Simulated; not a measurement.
## SiC (F-43m): Pt_Si, q = −1

How does the lattice of SiC (F-43m) respond to Pt_Si at charge −1, and which states lie at the filling edge? The model is a cell of 54 host atoms with 1 Si taken out and 1 Pt put in.

Program: an electronic-structure code. Level of theory: plane-wave PAW DFT, r2SCAN; relaxation and single points of a defect supercell at fixed charge in a uniform background. Results are calculated unless marked as measured.

**1. The starting structure**

The cell holds 54 atoms: 26 Si, 27 C and 1 Pt. Cell: a = 9.242 Å, b = 9.242 Å, c = 9.242 Å, α = 60.0°, β = 60.0°, γ = 60.0°. It derives from SiC (space group F-43m). Nearest the centre at fractional (0.333, 0.667, 0.667): Pt35 at 0.00 Å, C30 at 1.89 Å, C34 at 1.89 Å, C36 at 1.89 Å, C18 at 1.89 Å, Si25 at 3.08 Å, Si23 at 3.08 Å, Si13 at 3.08 Å. The cell carries charge −1.

Screening for the image-charge correction: ε∞ = 7.06, ε0 = 10.43, computed on the host (DFPT, PBEsol, on the r2SCAN cell), and a cell off the functional's own equilibrium shifts the ionic part.

The cell's shortest repeat is 9.2 Å.

The run is spin-polarised, with the moment locked to 1 μB.

**2. Geometry, r2SCAN**

Random displacements of about 0.05 Å break the site symmetry at the start, so that the relaxation can reach a distorted minimum if there is one. Forces are taken on a 2×2×2 shifted mesh. The cell holds 1 electron more than the neutral one, with a uniform background that keeps it neutral on the whole. The electron count is odd, so at least one spin is unpaired; this run locks the moment at 1 μB.

qm1_M1.relax/input.yaml reads:

```yaml
crystal:
  lattice:
    - [0.0, 6.53488873, 6.53488873]
    - [6.53488873, 0.0, 6.53488873]
    - [6.53488873, 6.53488873, 0.0]
  atoms:
    - { symbol: Si, position: [0.0, 0.0, 0.0] }
    - { symbol: C, position: [0.08333333, 0.08333333, 0.08333333] }
    - { symbol: Si, position: [0.0, 0.0, 0.33333333] }
    - { symbol: C, position: [0.08333333, 0.08333333, 0.41666667] }
    - { symbol: Si, position: [0.0, 0.0, 0.66666667] }
    - { symbol: C, position: [0.08333333, 0.08333333, 0.75] }
    - { symbol: Si, position: [0.0, 0.33333333, 0.0] }
    - { symbol: C, position: [0.08333333, 0.41666667, 0.08333333] }
    - { symbol: Si, position: [0.0, 0.33333333, 0.33333333] }
    - { symbol: C, position: [0.08333333, 0.41666667, 0.41666667] }
    - { symbol: Si, position: [0.0, 0.33333333, 0.66666667] }
    - { symbol: C, position: [0.08333333, 0.41666667, 0.75] }
    - { symbol: Si, position: [0.0, 0.66666667, 0.0] }
    - { symbol: C, position: [0.08333333, 0.75, 0.08333333] }
    - { symbol: Si, position: [0.0, 0.66666667, 0.33333333] }
    - { symbol: C, position: [0.08333333, 0.75, 0.41666667] }
    - { symbol: Si, position: [0.0, 0.66666667, 0.66666667] }
    - { symbol: C, position: [0.08333333, 0.75, 0.75] }
    - { symbol: Si, position: [0.33333333, 0.0, 0.0] }
    - { symbol: C, position: [0.41666667, 0.08333333, 0.08333333] }
    - { symbol: Si, position: [0.33333333, 0.0, 0.33333333] }
    - { symbol: C, position: [0.41666667, 0.08333333, 0.41666667] }
    - { symbol: Si, position: [0.33333333, 0.0, 0.66666667] }
    - { symbol: C, position: [0.41666667, 0.08333333, 0.75] }
    - { symbol: Si, position: [0.33333333, 0.33333333, 0.0] }
    - { symbol: C, position: [0.41666667, 0.41666667, 0.08333333] }
    - { symbol: Si, position: [0.33333333, 0.33333333, 0.33333333] }
    - { symbol: C, position: [0.41666667, 0.41666667, 0.41666667] }
    - { symbol: Si, position: [0.33333333, 0.33333333, 0.66666667] }
    - { symbol: C, position: [0.41666667, 0.41666667, 0.75] }
    - { symbol: Si, position: [0.33333333, 0.66666667, 0.0] }
    - { symbol: C, position: [0.41666667, 0.75, 0.08333333] }
    - { symbol: Si, position: [0.33333333, 0.66666667, 0.33333333] }
    - { symbol: C, position: [0.41666667, 0.75, 0.41666667] }
    - { symbol: Pt, position: [0.33333333, 0.66666667, 0.66666667] }
    - { symbol: C, position: [0.41666667, 0.75, 0.75] }
    - { symbol: Si, position: [0.66666667, 0.0, 0.0] }
    - { symbol: C, position: [0.75, 0.08333333, 0.08333333] }
    - { symbol: Si, position: [0.66666667, 0.0, 0.33333333] }
    - { symbol: C, position: [0.75, 0.08333333, 0.41666667] }
    - { symbol: Si, position: [0.66666667, 0.0, 0.66666667] }
    - { symbol: C, position: [0.75, 0.08333333, 0.75] }
    - { symbol: Si, position: [0.66666667, 0.33333333, 0.0] }
    - { symbol: C, position: [0.75, 0.41666667, 0.08333333] }
    - { symbol: Si, position: [0.66666667, 0.33333333, 0.33333333] }
    - { symbol: C, position: [0.75, 0.41666667, 0.41666667] }
    - { symbol: Si, position: [0.66666667, 0.33333333, 0.66666667] }
    - { symbol: C, position: [0.75, 0.41666667, 0.75] }
    - { symbol: Si, position: [0.66666667, 0.66666667, 0.0] }
    - { symbol: C, position: [0.75, 0.75, 0.08333333] }
    - { symbol: Si, position: [0.66666667, 0.66666667, 0.33333333] }
    - { symbol: C, position: [0.75, 0.75, 0.41666667] }
    - { symbol: Si, position: [0.66666667, 0.66666667, 0.66666667] }
    - { symbol: C, position: [0.75, 0.75, 0.75] }
  host:
    repeats: [3, 3, 3]
    atoms:
      - { symbol: Si, position: [0.0, 0.0, 0.0] }
      - { symbol: C, position: [0.25, 0.25, 0.25] }
total_charge: -1
basis:
  ecutwfc: 500
  xc_grid: 2
hamiltonian:
  xc: r2scan
  pseudopotentials: { kind: paw, paw: { folder: soft_1 } }
kpoints:
  mp_grid: { grid: [2, 2, 2], shift: [0.5, 0.5, 0.5] }
magnetization:
  spin_polarized: true
  initial_magnetization: 1
  spin_locking: { lock_magnetization: hard }
scf:
  occupations: { method: fixed }
  max_iter: 100
output:
  forces: true
  charged_corrections:
    epsilon: 7.06
    static_epsilon: 10.43
    defect_position: [0.333333, 0.666667, 0.666667]
relax:
  f_tol: 0.02
  max_steps: 80
  random_displacement: { amplitude: 0.05, seed: 3928 }
checkpoint:
  write: "../qm1_M1.relax.run"
  compress: false
  write_wavefunctions: true
  write_every: 100000
```

On the command line:

```sh
dft run input.yaml --threads 4 --pin off --max-ram 7536MiB --backend cpu --events-out ev --progress --plain --runs-dir out
```

Numbers of over 12 decimals in the logs are rounded to 6 here.

Output:

```text
[... repeated set-up lines and file paths are left out, and long positions are rounded to six places ...]
Warning: This run holds its total moment fixed (magnetization.spin_locking.lock_magnetization: hard) and mixes its density by anderson or broyden (scf.mixing.algorithm, typed or taken by auto). [...]
Engine: dft, aarch64-unknown-linux-gnu
Pseudopotentials: kind: paw
Pseudopotential: Si, paw, valence charge 4, recommended cutoff 500 eV (meta_gga), soft_1/Si.paw
Pseudopotential: C, paw, valence charge 4, recommended cutoff 500 eV (meta_gga), soft_1/C.paw
Pseudopotential: Pt, paw, valence charge 18, recommended cutoff 500 eV (meta_gga), soft_1/Pt.paw
Functional definition: r2SCAN
  parameter k0 = 0.174
  parameter k1 = 0.065
  parameter a1 = 4.9479
  exchange = r2scan_x(k0 = k0, k1 = k1, a1 = a1)
  correlation = r2scan_c
Crystal: 54 atoms, lattice volume = 558.142 Å³
Basis set: ecut = 500 eV, 14163 PW (Γ), exchange–correlation on 144×144×144 points (8 copies of the dense FFT grid, shifted against one another)
Bands: 170, of which v1, the nominal top of the filled ones, is band 116 counted from 1 (115 counted from 0)
Symmetry: 1 space group operations
k-points: 4 of 8 (time reversal used)
Non-local potential: Si, projectors of the file, l = 0: 2, l = 1: 2, l = 2: 1
Non-local potential: C, projectors of the file, l = 0: 2, l = 1: 2, l = 2: 1
Non-local potential: Pt, projectors of the file, l = 0: 3, l = 1: 2, l = 2: 2, l = 3: 1
PAW form: soft (Blöchl's): semilocal exchange-correlation on the pseudo side does not see the compensation charge
PAW frozen core: Si, regenerated for the run's functional (the file was generated under x = pbe(κ = 0.804, μ = 0.219515), c = pbe(β = 0.066725))
PAW frozen core: C, regenerated for the run's functional (the file was generated under x = pbe(κ = 0.804, μ = 0.219515), c = pbe(β = 0.066725))
PAW frozen core: Pt, regenerated for the run's functional (the file was generated under x = pbe(κ = 0.804, μ = 0.219515), c = pbe(β = 0.066725))
PAW one-centre angular grid: Si, 302 points (default); XC on 160 Gauss nodes
PAW one-centre angular grid: C, 302 points (default); XC on 219 of its mesh's 2255 points in the sphere
PAW one-centre angular grid: Pt, 590 points (default); XC on 160 Gauss nodes
Initial density: superposition of atomic densities (chi_scale 0.1, normalization cell)
Starting moments: Σ|m| = 1 μB on 54 of 54 sites
Initial wavefunctions: pseudopotential atomic-orbital guess
Functional: x = r2scan, c = r2scan; τ floored in thin density (d = 2e-4 eV/Å³)
SCF iter   1: F=—  HF=-35984.230195 eV  |F-HF|=—  |Δ(HF+E_count)|=         —  Δρ=7.62e-2 (↑7.44e-2 ↓7.62e-2)  dr2=1.68e2  dr2_τ=4.16e0  dr2_m=2.15e-2  M=1.000 μB ∫|m|=1.000 μB  β_m=1.20  ethr=3.10e-3  ⟨swp⟩=5.0  Hψ=4712  notcnv=0  defer=412
preconditioner: auto → Resta (q_TF=auto, 2.355 Å⁻¹)  ε∞=4.0  [insulator: Δε(μ)=0.047 eV  Ē_g=13.467 eV  n_scr=136 (ndim 8)  ℏωp=23.5 eV  f_vac=0.000  ε∞_Penn≈4.0]
spin=Collinear: Resta preconditioning applied to the charge; magnetization (m = ρ↑ − ρ↓) channel mixes plain (no charge-response kernel on spin).
SCF iter   2: F=—  HF=-35953.348757 eV  |F-HF|=—  |Δ(HF+E_count)|=    3.09e1  Δρ=4.19e-2 (↑4.19e-2 ↓4.14e-2)  dr2=4.58e1  dr2_τ=5.43e-1  dr2_m=1.43e-2  M=1.000 μB ∫|m|=1.047 μB  β_m=1.20  ethr=3.10e-3  ⟨swp⟩=3.4  Hψ=2445  notcnv=0  defer=418  κ⁻¹=1.0e0(r=1)
SCF iter   3: F=—  HF=-35945.264253 eV  |F-HF|=—  |Δ(HF+E_count)|=    8.08e0  Δρ=2.08e-2 (↑2.08e-2 ↓2.08e-2)  dr2=9.25e0  dr2_τ=7.02e-2  dr2_m=3.51e-3  M=1.000 μB ∫|m|=1.089 μB  β_m=1.20  ethr=3.10e-3  ⟨swp⟩=2.8  Hψ=2304  notcnv=0  defer=419  κ⁻¹=1.4e-1(r=2)
SCF iter   4: F=—  HF=-35945.083708 eV  |F-HF|=—  |Δ(HF+E_count)|=   1.81e-1  Δρ=1.07e-2 (↑1.07e-2 ↓1.07e-2)  dr2=1.46e0  dr2_τ=8.44e-3  dr2_m=6.04e-4  M=1.000 μB ∫|m|=1.083 μB  β_m=1.20  ethr=3.10e-3  ⟨swp⟩=3.0  Hψ=2317  notcnv=0  defer=419  κ⁻¹=7.0e-3(r=3)
SCF iter   5: F=—  HF=-35945.315514 eV  |F-HF|=—  |Δ(HF+E_count)|=   2.32e-1  Δρ=5.44e-3 (↑5.44e-3 ↓5.40e-3)  dr2=3.80e-1  dr2_τ=2.54e-3  dr2_m=2.43e-4  M=1.000 μB ∫|m|=1.066 μB  β_m=1.20  ethr=6.33e-4  ⟨swp⟩=2.0  Hψ=994  notcnv=0  defer=420  κ⁻¹=1.8e-3(r=4)
SCF iter   6: F=—  HF=-35945.376656 eV  |F-HF|=—  |Δ(HF+E_count)|=   6.11e-2  Δρ=8.83e-4 (↑8.83e-4 ↓8.68e-4)  dr2=1.10e-2  dr2_τ=1.06e-4  dr2_m=1.43e-4  M=1.000 μB ∫|m|=1.071 μB  β_m=1.20  ethr=1.64e-4  ⟨swp⟩=3.0  Hψ=1886  notcnv=0  defer=420  κ⁻¹=6.3e-5(r=5)
SCF iter   7: F=—  HF=-35945.378906 eV  |F-HF|=—  |Δ(HF+E_count)|=   2.25e-3  Δρ=5.74e-4 (↑5.74e-4 ↓5.40e-4)  dr2=4.12e-3  dr2_τ=3.41e-5  dr2_m=4.13e-5  M=1.000 μB ∫|m|=1.072 μB  β_m=1.20  ethr=4.75e-6  ⟨swp⟩=2.1  Hψ=1508  notcnv=0  defer=420  κ⁻¹=2.0e-5(r=6)
SCF iter   8: F=—  HF=-35945.380247 eV  |F-HF|=—  |Δ(HF+E_count)|=   1.34e-3  Δρ=2.72e-4 (↑2.72e-4 ↓2.44e-4)  dr2=7.53e-4  dr2_τ=1.03e-5  dr2_m=5.10e-5  M=1.000 μB ∫|m|=1.072 μB  β_m=1.20  ethr=1.78e-6  ⟨swp⟩=2.2  Hψ=2297  notcnv=0  defer=420  κ⁻¹=3.8e-6(r=7)
SCF iter   9: F=—  HF=-35945.381031 eV  |F-HF|=—  |Δ(HF+E_count)|=   7.85e-4  Δρ=1.93e-4 (↑1.93e-4 ↓1.17e-4)  dr2=2.71e-4  dr2_τ=5.79e-6  dr2_m=5.95e-5  M=1.000 μB ∫|m|=1.075 μB  β_m=1.20  ethr=3.26e-7  ⟨swp⟩=2.1  Hψ=1915  notcnv=0  defer=420  κ⁻¹=1.2e-6(r=8)
SCF iter  10: F=—  HF=-35945.381497 eV  |F-HF|=—  |Δ(HF+E_count)|=   4.66e-4  Δρ=1.95e-4 (↑1.95e-4 ↓9.53e-5)  dr2=2.39e-4  dr2_τ=5.45e-6  dr2_m=6.31e-5  M=1.000 μB ∫|m|=1.080 μB  β_m=1.20  ethr=1.17e-7  ⟨swp⟩=2.8  Hψ=1977  notcnv=0  defer=420  κ⁻¹=4.2e-7(r=8)
SCF iter  11: F=—  HF=-35945.381736 eV  |F-HF|=—  |Δ(HF+E_count)|=   2.39e-4  Δρ=1.95e-4 (↑1.95e-4 ↓9.52e-5)  dr2=2.44e-4  dr2_τ=5.26e-6  dr2_m=6.04e-5  M=1.000 μB ∫|m|=1.083 μB  β_m=1.20  ethr=1.04e-7  ⟨swp⟩=2.0  Hψ=1902  notcnv=0  defer=420  κ⁻¹=2.2e-7(r=8)
SCF iter  12: F=—  HF=-35945.381936 eV  |F-HF|=—  |Δ(HF+E_count)|=   2.00e-4  Δρ=1.90e-4 (↑1.90e-4 ↓9.45e-5)  dr2=2.42e-4  dr2_τ=4.93e-6  dr2_m=5.57e-5  M=1.000 μB ∫|m|=1.087 μB  β_m=1.20  ethr=1.04e-7  ⟨swp⟩=2.0  Hψ=1898  notcnv=0  defer=420  κ⁻¹=1.7e-7(r=8)
SCF iter  13: F=—  HF=-35945.382930 eV  |F-HF|=—  |Δ(HF+E_count)|=   9.94e-4  Δρ=8.16e-5 (↑8.16e-5 ↓6.30e-5)  dr2=9.32e-5  dr2_τ=6.85e-7  dr2_m=2.42e-6  M=1.000 μB ∫|m|=1.115 μB  β_m=1.20  ethr=1.04e-7  ⟨swp⟩=3.4  Hψ=2752  notcnv=0  defer=420  κ⁻¹=1.3e-7(r=8)
SCF iter  14: F=—  HF=-35945.382736 eV  |F-HF|=—  |Δ(HF+E_count)|=   1.94e-4  Δρ=1.15e-4 (↑1.15e-4 ↓5.27e-5)  dr2=7.13e-5  dr2_τ=2.42e-6  dr2_m=2.57e-5  M=1.000 μB ∫|m|=1.100 μB  β_m=1.20  ethr=4.03e-8  ⟨swp⟩=3.0  Hψ=2505  notcnv=0  defer=420  κ⁻¹=8.8e-6(r=8)
[...]
SCF iter   3: F=—  HF=-35948.784932 eV  |F-HF|=—  |Δ(HF+E_count)|=   2.32e-5  Δρ=6.44e-5 (↑6.33e-5 ↓6.44e-5)  dr2=5.49e-5  dr2_τ=8.06e-7  dr2_m=7.47e-8  M=1.000 μB ∫|m|=1.248 μB  β_m=1.20  ethr=6.41e-8  ⟨swp⟩=2.0  Hψ=1270  notcnv=0  defer=382  κ⁻¹=3.3e-2(r=2)
SCF iter   4: F=—  HF=-35948.784675 eV  |F-HF|=—  |Δ(HF+E_count)|=   2.56e-4  Δρ=1.84e-5 (↑1.84e-5 ↓1.70e-5)  dr2=3.43e-6  dr2_τ=6.22e-8  dr2_m=5.66e-8  M=1.000 μB ∫|m|=1.250 μB  β_m=1.20  ethr=2.38e-8  ⟨swp⟩=2.0  Hψ=1894  notcnv=0  defer=382  κ⁻¹=2.0e-3(r=3)
SCF iter   5: F=—  HF=-35948.784676 eV  |F-HF|=—  |Δ(HF+E_count)|=   8.27e-7  Δρ=9.29e-6 (↑9.29e-6 ↓9.12e-6)  dr2=9.91e-7  dr2_τ=9.16e-9  dr2_m=4.90e-9  M=1.000 μB ∫|m|=1.250 μB  β_m=1.20  ethr=1.49e-9  ⟨swp⟩=2.0  Hψ=1902  notcnv=0  defer=382  κ⁻¹=5.6e-4(r=4)
SCF iter   6: F=—  HF=-35948.784677 eV  |F-HF|=—  |Δ(HF+E_count)|=   3.17e-7  Δρ=3.35e-6 (↑3.30e-6 ↓3.35e-6)  dr2=1.41e-7  dr2_τ=1.74e-9  dr2_m=4.18e-9  M=1.000 μB ∫|m|=1.249 μB  β_m=1.20  ethr=4.29e-10  ⟨swp⟩=2.0  Hψ=1890  notcnv=0  defer=382  κ⁻¹=9.3e-5(r=5)
SCF iter   7: F=—  HF=-35948.784677 eV  |F-HF|=—  |Δ(HF+E_count)|=   7.61e-8  Δρ=1.49e-6 (↑1.47e-6 ↓1.49e-6)  dr2=3.17e-8  dr2_τ=3.36e-10  dr2_m=4.18e-10  M=1.000 μB ∫|m|=1.249 μB  β_m=1.20  ethr=4.33e-11  ⟨swp⟩=4.0  Hψ=3773  notcnv=0  κ⁻¹=1.9e-5(r=6)
SCF iter   8: F=-35948.784677 eV  HF=-35948.784677 eV  |F-HF|=3.57e-9  |Δ(HF+E_count)|=   1.46e-8  Δρ=7.42e-7 (↑7.03e-7 ↓7.42e-7)  dr2=6.76e-9  dr2_τ=9.87e-11  dr2_m=1.29e-10  M=1.000 μB ∫|m|=1.249 μB  ethr=1.37e-11  ⟨swp⟩=3.1  Hψ=3225  notcnv=0
SCF 6 converged in 8 iterations: F = -35948.784677 eV  dr2 = 6.76e-9
relax step   6: F+E_penalty+E_count = -35948.78467670 eV  Δ(F+E_penalty+E_count) = -1.497e-4 eV  max|allowed force component| = 4.148e-3 eV/Å  Δτ_max = 0.0044 Å  (8 SCF iters, accepted)
NSCF: frozen V_eff on 4 k-points
the band table was solved once a step of the walk had ended and its energy, with any forces and stress, was formed, with the checks that follow a solve (7803 applications of the Hamiltonian). They found nothing against the state; [...]
iter 1 solved again at ethr=2.92e-12 eV; its pass at ethr=3.10e-3 eV (dr2=6.75e-9 eV) is discarded
SCF iter   1: F=—  HF=-35948.784677 eV  |F-HF|=—  |Δ(HF+E_count)|=         —  Δρ=7.42e-7 (↑7.03e-7 ↓7.42e-7)  dr2=6.74e-9  dr2_τ=9.89e-11  dr2_m=1.29e-10  M=1.000 μB ∫|m|=1.249 μB  β_m=1.20  ethr=2.92e-12  ⟨swp⟩=2.0  Hψ=4704  notcnv=0
SCF iter   2: F=-35948.784677 eV  HF=-35948.784677 eV  |F-HF|=2.34e-9  |Δ(HF+E_count)|=   2.26e-9  Δρ=5.36e-7 (↑5.22e-7 ↓5.36e-7)  dr2=3.68e-9  dr2_τ=3.97e-11  dr2_m=2.63e-11  M=1.000 μB ∫|m|=1.249 μB  ethr=2.92e-12  ⟨swp⟩=2.0  Hψ=2316  notcnv=0
SCF 7 converged in 2 iterations: F = -35948.784677 eV  dr2 = 3.68e-9
NSCF: frozen V_eff on 4 k-points
the band table was solved once a step of the walk had ended and its energy, with any forces and stress, was formed, with the checks that follow a solve (4990 applications of the Hamiltonian). They found nothing against the state; [...]
SCF converged after 2 iterations
Stability not checked: this state was not tested for a lower state beside it, because the mixer in use, unlike msr1, does not test its closes by its own steps (another_mixer; see scf.mixing.algorithm and scf.lower_state_search)
Magnetization: 1.0000 μB (116.0000 up, 115.0000 down)
Absolute magnetization: 1.2571 μB (∫|ρ↑−ρ↓|, with the PAW one-centre terms)
Spin contamination: 0.0975 ħ² per cell (⟨S²⟩ above its minimum at these occupations)
Per-site moments (μB) at R_I (Å): [(-3.790575203720292e-5, 0.777240), (0.000243193, 0.778849), (0.000203076, 0.776939), [... 51 left out ...]
Free energy (F): -35948.784677 eV
Harris-Foulkes:  -35948.784677 eV  (|F-HF|=2.34e-9)
Internal energy: -35948.784677 eV  (E = F + TS)
E sigma→0 (E₀):  -35948.784677 eV
Fermi energy:    11.505719 (↑ 11.497056, ↓ 11.514382) eV
--- Per-component energies (eV) ---
  E_band       = 378.944950
  E_kinetic    = 4190.446502
  E_local      = -5767.201321  (includes V_loc(G=0)·N_el)
  E_nonlocal   = 1379.070297
  E_hartree    = 2221.180381
  E_xc         = -2918.364808
  E_vxc        = -3447.271268  (∫ρ·V_xc dr)
  E_paw        = -25731.431020  (= ΣΔE_a)
  E_vpaw       = -585.451660  (= ΣTr[D̂ρ^β])
  E_aug_tail   = 0.001118  (compensation charges beyond the density's cutoff)
  E_vtau       = 166.990513  (kinetic-family band-sum trace: ∫τ·v_τ [+ j·A + Jᵃ·Aᵃ] dr)
  E_ewald      = -9319.598054
  E_core_change = -2.887772  (= ΣΔE_core)
  E_smearing   = -0.000000  (= −TS)
  E_closure    = 0.000000  (closes the sum)
  E_deformation_potential = -18.410041  (in the stress; not in F)
  Σ components = -35948.784677   (vs F -35948.784677, Δ=0.00e0)
--- Forces (eV/Å), atoms counted from 1 ---
  atom   1  Si     0.00023425    -0.00026527     0.00013694
  atom   2  C     -0.00100921     0.00153607     0.00066341
  [... 2 atoms left out ...]
  atom   5  Si    -0.00116795     0.00151546    -0.00132517
  [... 7 atoms left out ...]
  atom  13  Si     0.00017186     0.00069495    -0.00151695
  [... 4 atoms left out ...]
  atom  18  C     -0.00266253    -0.00151108     0.00285202
  [... 4 atoms left out ...]
  atom  23  Si    -0.00042546     0.00037230     0.00151724
  [... 6 atoms left out ...]
  atom  30  C      0.00120001     0.00045293     0.00119044
  atom  31  Si     0.00126272     0.00254757     0.00030623
  [... 2 atoms left out ...]
  atom  34  C      0.00400045    -0.00000217    -0.00140163
  atom  35  Pt     0.00005471    -0.00236501    -0.00166036
  atom  36  C     -0.00393152    -0.00031179     0.00298138
  [... 16 atoms left out ...]
  atom  53  Si     0.00162852     0.00028366     0.00020258
  [... 1 atom left out ...]
  max |Σ_I F_I| component: 8.65e-3 eV/Å
--- Charged-cell corrections in eV (Makov–Payne, q = -1.000 e, ε = 10.430) ---
  F (periodic)     = -35948.784677  (uncorrected; the corrections below are reported, never added to it)
  E_corr1          = +0.242156  (monopole, q²α_M/2εL)
  F Makov-Payne    = -35948.542521  (F + E_corr1; no measured alignment; for a localised charge, not one spread in a band: unchecked)
  no potential alignment in this run, which stands beside a crystal: run the host's input off dft write-host-input, and read the two finished runs by dft place-levels (neither reads a slab, a wire or a sheet, whose cell leaves a vacuum)
--- Band table (eV; the first three rows and the last of 8) ---
  k-point 0 ↑: bands = ["-90.1873", "-43.8327", "-43.7622", "-43.7579", [... 162 left out ...] "18.6613", "18.7866", "18.8036", "18.8054"]
  k-point 1 ↑: bands = ["-90.1873", "-43.8327", "-43.7622", "-43.7579", [... 162 left out ...] "18.4164", "18.4260", "18.5603", "18.6222"]
  [... further k-points left out ...]
--- Relaxed structure (6 steps of the walk, 6 accepted, 0 SCFs on fresh bases) ---
  F+E_penalty+E_count = -35948.78467670 eV   max|allowed force component| = 4.148e-3 eV/Å
  atoms:
    - { symbol: Si, position: [-0.001641, 0.000482, -7.770971814905403e-5] }
    - { symbol: C, position: [0.081706, 0.084139, 0.083250] }
    [... 2 atoms left out ...]
    - { symbol: Si, position: [-0.002371, 0.002026, 0.666549] }
    [... 7 atoms left out ...]
    - { symbol: Si, position: [-0.001947, 0.667872, 0.000315] }
    [... 4 atoms left out ...]
    - { symbol: C, position: [0.057558, 0.759941, 0.757133] }
    [... 4 atoms left out ...]
    - { symbol: Si, position: [0.331625, -3.1083802361775437e-6, 0.667754] }
    [... 6 atoms left out ...]
    - { symbol: C, position: [0.424144, 0.393369, 0.757043] }
    - { symbol: Si, position: [0.331748, 0.667575, 0.000243] }
    [... 2 atoms left out ...]
    - { symbol: C, position: [0.421997, 0.757706, 0.392766] }
    - { symbol: Pt, position: [0.330474, 0.666248, 0.665946] }
    - { symbol: C, position: [0.421849, 0.757720, 0.759110] }
    [... 16 atoms left out ...]
    - { symbol: Si, position: [0.664162, 0.667450, 0.667750] }
    [... 1 atom left out ...]
```

The job ended after 6.1 min (4 threads of Arm Neoverse V2, shared host; peak memory 3.4 GiB).

Step by step:

```tsv
step	energy less that of the first step (eV)	largest force component (eV/Å)
1	0.0000	4.8893
2	-2.7164	1.8465
3	-3.3908	0.1902
4	-3.4006	0.0648
5	-3.4015	0.0256
6	-3.4017	0.0041
```

The atoms that moved most (Å, from the sites as typed, ahead of the random displacement, the mean shift of all atoms taken out):

```tsv
atom	dx	dy	dz	length
C18	0.107	-0.110	-0.096	0.181
C34	-0.110	-0.109	0.093	0.181
C30	-0.110	0.107	-0.095	0.181
C36	0.106	0.105	0.092	0.176
Pt35	-0.012	-0.011	-0.014	0.021
Si33	-0.008	-0.008	-0.004	0.012
Si5	0.008	-0.004	0.006	0.011
Si47	-0.004	0.008	0.006	0.011
```

The largest force component ends at 0.0041 eV/Å, within the tolerance of 0.02 eV/Å. The energy fell by 3.40 eV, counted from the randomly displaced start.

Neighbours of Pt35 at the end:

```tsv
atom	distance (Å)
C30	2.059
C18	2.060
C34	2.061
C36	2.083
Si17	3.067
Si29	3.067
Si33	3.075
Si25	3.081
Si13	3.081
Si51	3.085
Si21	3.085
Si47	3.089
Si5	3.090
Si53	3.098
Si23	3.098
Si31	3.102
```

(Part 1 of 2 ends here.)

[Logs are printed without paths, hosts, clocks, repeated set-up lines and the standing remarks that a program may print on its own settings, such as how far it seeks lower states.]

[Hosts, paths, dates, database ids (printed as entryN), source tags and the programs' standing remarks are cut or masked in the printed files.]

[A defect's name tells the site on which it was built; relaxed atoms can leave that site.]

[For some hosts the program warned that the k-mesh of the response run may be too coarse for force constants and the static dielectric constant; such warnings are not shown here.]
